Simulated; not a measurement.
# SnSe2 (P-3m1): mode 4 Eg against volume, fitted and tested on a withheld row

System: SnSe2 (P-3m1), 2 Se and 1 Sn in the cell. From the study “Phonons of SnSe2 (P-3m1) against volume”.

Method: DFT PBEsol+D3(BJ), scalar-relativistic, plane waves, PAW; PAW set soft_1. Settings shared by all rows: cutoff 420 eV. These are harmonic frequencies at zero temperature: anharmonic shifts, linewidths and thermal expansion are left out. Spin-orbit coupling is left out, which can matter for the heavy elements here. The PAW files were made for PBE; the program adapts parts of them to the functional of the run, but their partial waves stay those of PBE, an approximation that was not tested in this session. Only the zone centre was solved, so an instability at another wavevector cannot show here.

Each mode is tracked from rest by its pattern, and modes that stay within 0.3 cm⁻¹ of each other stand once; shape and atoms are relaxed in each cell where symmetry leaves them free.

Computed values, one withheld:

```
volume (Å³/atom)  mode 4 Eg (cm⁻¹)
          21.519            160.17
          21.997            155.12
          22.475            147.36
          22.954            143.06
          23.432                 ?
          23.671            134.44
           23.91            133.18
          24.388            129.32
          24.866            125.45
          25.345            121.97
```

Q: What mode 4 Eg should the row at volume = 23.432 Å³/atom hold? Fit a suitable law to the other rows.

**Law.** A mode obeys ln ω = const − γ ln V where its Grüneisen parameter γ is constant; over this range γ drifts, so a cubic in u = ln(V/23.671) is fitted. In symbols, ln ω = c0 + c1 u + c2 u² + c3 u³, with mode 4 Eg in cm⁻¹.

**Fit.** Least squares on 9 rows gives c0 = 4.907, c1 = -1.6697, c2 = 2.1119 and c3 = 7.6946.

```
volume (Å³/atom)    ln ω  computed      fit  computed − fit
          21.519  5.0762    160.17  160.560          -0.390
          21.997  5.0442    155.12  154.129           0.991
          22.475  4.9929    147.36  148.142          -0.782
          22.954  4.9633    143.06  142.613           0.447
          23.671  4.9011    134.44  135.233          -0.793
           23.91  4.8917    133.18  133.013           0.167
          24.388  4.8623    129.32  128.929           0.391
          24.866  4.8319    125.45  125.312           0.138
          25.345  4.8038    121.97  122.147          -0.177
```

At u = 0 the slope gives γ = −c1 = 1.67, and γ changes by −2 c2 = -4.22 per unit of ln V.

**Prediction.** At volume = 23.432 Å³/atom, the fit gives ln ω = 4.9242, so the law predicts 137.573 cm⁻¹. The computed value is 138.80 cm⁻¹, 1.227 above the prediction (0.9 % of it). The row lies between fitted rows, so this is an interpolation.

Wall times in the study that this comes from, which may hold more runs than are used here (PBEsol+D3(BJ), SnSe2, 3 atoms, cutoff 420 eV), all on 4 threads of Arm Neoverse V2, shared host:

| run | k-mesh | runs | wall time |
| --- | --- | --- | --- |
| cell relaxation | 6×6×4 | 1 | 4.7 s |
| cell relaxation | 12×12×6 | 11 | 9.5 to 26 s each |
| DFPT phonons | 12×12×6 | 10 | 43 to 51 s each |

[Logs are printed without paths, hosts, clocks, repeated set-up lines and the standing remarks that a program may print on its own settings, such as how far it seeks lower states.]

[Hosts, paths, dates, database ids (printed as entryN), source tags and the programs' standing remarks are cut or masked in the printed files.]
